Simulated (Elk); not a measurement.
# Sr2CrO4: moments or none, part 2 of 2

Wanted: the moments of Sr2CrO4 and the energy gained by spin polarisation.

Elk 11.2.3 (patched build); PBE with U = 3.50 eV on Cr d; all-electron APW+lo, Dirac cores, scalar-relativistic bands.

So far. Step 2 (Start 1: ferro +): After 28 cycles the largest moment stands at 1.91 μB.

### 3. Run 2 (no spin polarisation)

This run holds no moments, which gives a state to set the others against.

File elk.in:

```
tasks
  0

xctype
  20

rgkmax
  7.0

nempty
  8

swidth
  0.001837

epsengy
  1e-05

maxscl
  100

lmaxi
  3

lmaxo
  10

lmaxapw
  10

sppath
  './'

avec
  -3.56431066293 3.56431066293 11.93586460181
  3.56431066293 -3.56431066293 11.93586460181
  3.56431066293 3.56431066293 -11.93586460181

atoms
  3
  'Sr.in'
  2
  0.6462802200 0.6462802200 0.0000000000   0.000000 0.000000 0.000000
  0.3537197800 0.3537197800 0.0000000000   0.000000 0.000000 0.000000
  'Cr.in'
  1
  0.0000000000 0.0000000000 0.0000000000   0.000000 0.000000 0.000000
  'O.in'
  4
  0.8436843200 0.8436843200 0.0000000000   0.000000 0.000000 0.000000
  0.1563156800 0.1563156800 0.0000000000   0.000000 0.000000 0.000000
  0.5000000000 0.0000000000 0.5000000000   0.000000 0.000000 0.000000
  0.0000000000 0.5000000000 0.5000000000   0.000000 0.000000 0.000000

ngridk
  8 8 8

dft+u
  1 1
  2 2 0.128623 0.000000
```

The run is started by

```
$ OMP_NUM_THREADS=4 elk
```

Numbers of over 12 decimals in the logs are rounded to 6 here.

Log:

```text
Warning(init1): few empty states an atom for a second variation :    8.000000000
 they are its basis, with spin, DFT+U, afieldc (12 by default), in Hartree-Fock and RDMFT; 30 and more for pressures

--- INFO.OUT ---
┌─────────────────────────┐
│ Elk code version 11.2.3 │
└─────────────────────────┘

All units are atomic (Hartree, Bohr, etc.)

┌─────────────────────────────────────────────────┐
│ Ground-state run starting from atomic densities │
└─────────────────────────────────────────────────┘

Lattice vectors :
  -3.564310663       3.564310663       11.93586460
   3.564310663      -3.564310663       11.93586460
   3.564310663       3.564310663      -11.93586460

Species : 1 (Sr)
 parameters loaded from : Sr.in
 name : strontium
 nuclear charge    :   -38.00000000
 electronic charge :    38.00000000
 atomic mass :    159721.4892
 muffin-tin radius :    2.600000000
 number of radial points in muffin-tin :   1193
 inner part over the whole radius :   0.9909106339E-02
 number on inner part of muffin-tin    :    847
 approximate nuclear radius :   0.8067967193E-04
 number of mesh points to nuclear radius :    415
 atomic positions (lattice), magnetic fields (Cartesian) :
  1 :  -0.35371978 -0.35371978  0.00000000    0.00000000  0.00000000  0.00000000
  2 :   0.35371978  0.35371978  0.00000000    0.00000000  0.00000000  0.00000000

Species : 2 (Cr)
 parameters loaded from : Cr.in
 name : chromium
 nuclear charge    :   -24.00000000
 electronic charge :    24.00000000
 atomic mass :    94783.09202
 muffin-tin radius :    2.008177522
 number of radial points in muffin-tin :    993
 inner part over the whole radius :   0.9919370139E-02
 number on inner part of muffin-tin    :    696
 approximate nuclear radius :   0.6987106690E-04
 number of mesh points to nuclear radius :    332
 atomic positions (lattice), magnetic fields (Cartesian) :
  1 :   0.00000000  0.00000000  0.00000000    0.00000000  0.00000000  0.00000000

Species : 3 (O)
 parameters loaded from : O.in
 name : oxygen
 nuclear charge    :   -8.000000000
 electronic charge :    8.000000000
 atomic mass :    29165.12205
 muffin-tin radius :    1.506133141
 number of radial points in muffin-tin :    593
 inner part over the whole radius :   0.9779402460E-02
 number on inner part of muffin-tin    :    405
 approximate nuclear radius :   0.5115538663E-04
 number of mesh points to nuclear radius :    175
 atomic positions (lattice), magnetic fields (Cartesian) :
  1 :  -0.15631568 -0.15631568  0.00000000    0.00000000  0.00000000  0.00000000
  2 :   0.15631568  0.15631568  0.00000000    0.00000000  0.00000000  0.00000000
  3 :   0.50000000  0.00000000  0.50000000    0.00000000  0.00000000  0.00000000
  4 :   0.00000000  0.50000000  0.50000000    0.00000000  0.00000000  0.00000000

Total number of atoms per unit cell :    7
Total muffin-tin volume :    238.4125547
 ratio of muffin-tin to unit cell volume :   0.3930647940

Spin treatment :
 spin-unpolarised

Number of Bravais lattice symmetries :   16
Number of crystal symmetries         :   16
Crystal has inversion symmetry
Real symmetric eigensolver will be used

k-point grid :      8     8     8
k-point offset :    0.000000000       0.000000000       0.000000000
k-point set is reduced with full crystal symmetry group
Total number of k-points :       59

Muffin-tin radius times maximum |G+k| :    7.000000000
 using average radius
Maximum |G+k| for APW functions       :    3.702945177
Maximum (1/2)|G+k|²                   :    6.855901494
Maximum |G| for potential and density :    12.00000000
Constant for pseudocharge density :    8
 order of it for each species :   15  15  15
 order of it for pair densities of each species (exact exchange by exxq0 0: 19) :   15  11   5
Radial integration step length :    1

G-vector grid sizes :     50    50    50
Number of G-vectors :    17737

Maximum angular momentum used for
 APW functions            :   10
 outer part of muffin-tin :   10
 inner part of muffin-tin :    3

Number of empty states         :     56
Total number of valence states :     86
Total number of core states    :     74

Third-order local-orbitals added for an l without core states : T
Total number of local-orbitals :     71

Exchange-correlation functional :     20     0     0
 Perdew-Burke-Ernzerhof, Phys. Rev. Lett. 77, 3865 (1996)
 gradient requirement :    1
 generalised gradient approximation (GGA)

DFT+U calculation
 fully localised limit (FLL)
 see Phys. Rev. B 52, R5467 (1995)
 species : 2 (Cr), l = 2, U =   0.12862300, J =   0.00000000

Smearing type :    3
 Fermi-Dirac
Smearing width :   0.1837000000E-02
Effective electronic temperature (K) :    580.0787206

Mixing type :    3
 Broyden mixing, J. Phys. A: Math. Gen. 17, L317 (1984)

Kohn-Sham potential initialised from atomic data

┌──────────────────────────────┐
│ Self-consistent loop started │
└──────────────────────────────┘

┌─────────────────┐
│ Loop number : 1 │
└─────────────────┘

Energies :
 Fermi                       :     0.277401
 sum of occupied eigenvalues :     -4511.0618663741
 electron kinetic            :      7909.3856393046
 core electron kinetic       :      7653.9964377770
 Coulomb                     :     -15327.938928953
 Coulomb potential           :     -12041.157842141
 nuclear-nuclear             :     -1010.4538046483
 electron-nuclear            :     -16615.743118518
 Hartree                     :      2298.2579942137
 Madelung                    :     -9307.3600078826
 xc potential                :     -379.28966353795
 exchange                    :     -287.77105112593
 correlation                 :     -5.969171
 DFT+U                       :     0.23579533085917E-01
 electron entropic           :    -0.16062054424813E-02
 total energy                :     -7712.2715384603

Density of states at Fermi energy :    150.4747349
 (states/Hartree/unit cell)

Estimated indirect band gap :   0.7860357279E-03
 from k-point 56 to k-point 33
Estimated direct band gap   :   0.1186505920E-02
 at k-point 56

Charges :
 core                        :    74.00000000
 valence                     :    58.00000000
 interstitial                :    10.22760090
 muffin-tins (core leakage)
  species : 1 (Sr)
   atom 1                    :    35.98584389     (  0.2947362510E-04)
   atom 2                    :    35.98584389     (  0.2947362510E-04)
  species : 2 (Cr)
   atom 1                    :    20.08873440     ( -0.2104001364E-06)
  species : 3 (O)
   atom 1                    :    7.402026326     (  0.7362463483E-07)
   atom 2                    :    7.402026326     (  0.7362463483E-07)
   atom 3                    :    7.453962136     (  0.7507832422E-07)
   atom 4                    :    7.453962136     (  0.7507832422E-07)
 total in muffin-tins        :    121.7723991
 total calculated charge     :    131.9999754
 total charge                :    132.0000000
 error                       :   0.2457745245E-04

[... earlier loops left out ...]

┌──────────────────┐
│ Loop number : 34 │
└──────────────────┘

Energies :
 Fermi                       :     0.290273
 sum of occupied eigenvalues :     -4496.8831207196
 electron kinetic            :      7914.2746284555
 core electron kinetic       :      7652.6403776678
 Coulomb                     :     -15332.512642942
 Coulomb potential           :     -12029.498827669
 nuclear-nuclear             :     -1010.4538046483
 electron-nuclear            :     -16636.373626952
 Hartree                     :      2314.3147886583
 Madelung                    :     -9317.7632291071
 xc potential                :     -381.65892150574
 exchange                    :     -287.61063894932
 correlation                 :     -5.999476
 DFT+U                       :     0.76242389163086E-01
 electron entropic           :    -0.15210368350125E-02
 total energy                :     -7711.7734084784

Density of states at Fermi energy :    134.1617980
 (states/Hartree/unit cell)

Estimated indirect band gap :   0.1222854280E-02
 from k-point 52 to k-point 25
Estimated direct band gap   :   0.4781960845E-02
 at k-point 56

Charges :
 core                        :    74.00000000
 valence                     :    58.00000000
 interstitial                :    10.68110644
 muffin-tins (core leakage)
  species : 1 (Sr)
   atom 1                    :    36.06682745     (  0.2866517225E-04)
   atom 2                    :    36.06682745     (  0.2866517225E-04)
  species : 2 (Cr)
   atom 1                    :    21.75642310     ( -0.2106099526E-06)
  species : 3 (O)
   atom 1                    :    6.825641839     (  0.8168271193E-07)
   atom 2                    :    6.825641839     (  0.8168271193E-07)
   atom 3                    :    6.888765946     (  0.8461830081E-07)
   atom 4                    :    6.888765946     (  0.8461830081E-07)
 total in muffin-tins        :    121.3188936
 total calculated charge     :    131.9999659
 total charge                :    132.0000000
 error                       :   0.3409328838E-04

┌──────────────────────────────┐
│ Self-consistent loop stopped │
└──────────────────────────────┘

Wrote STATE.OUT
```

It took 12 min on 4 threads of Arm Neoverse V1, shared host; peak memory 0.82 GiB.

Read from the output:

| Item | Value |
| --- | --- |
| density of states at the Fermi level | 4.930 states/eV/cell |
| final state | non-magnetic (no spin polarisation) |

It lies 1349 meV a seeded atom over the first start.

### 4. The states side by side

These are free energies at a smearing of 0.05 eV, so its entropy term is in the differences. They are divided by the number of seeded atoms, so that cells of unlike size compare.

Orders:

```tsv
start	final state	typed order kept	energy over the lowest (meV a seeded atom)	largest sphere moment (μB)	net moment (μB a primitive cell)	DOS at the Fermi level (states/eV a primitive cell)	mesh matched	CPU time (s)
ferro +	ferromagnetic	yes	0	1.906	2	1.773	yes	8874
no spin polarisation	non-magnetic	-	1349	0	0	4.93	yes	2809
```

### 5. Results

| Quantity | Value |
| --- | --- |
| lower run | with moments |
| largest site moment | 1.91 μB |
| run without spin seeds, over the lowest | 1349 meV a seeded atom |

**Reading.** The crystal holds moments, up to 1.91 μB, and gains 1349 meV a seeded atom by them. Under a U a spinless open shell is left with part-filled orbitals, which the U penalises, so its energy is no clean measure of what the moments gain. No antiferromagnetic order was tried, so the session says nothing on how the moments order.

[Logs and program files are shortened in this print: banners, set-up blocks, solver, clock and traceback lines can be left out without a mark of their own.]

[Logs are printed without paths, hosts, clocks, repeated set-up lines and the standing remarks that a program may print on its own settings, such as how far it seeks lower states.]

[Hosts, paths, dates, database ids (printed as entryN), source tags and the programs' standing remarks are cut or masked in the printed files.]

[Where a cell is said to come from a database of computed structures, the database is the Materials Project.]
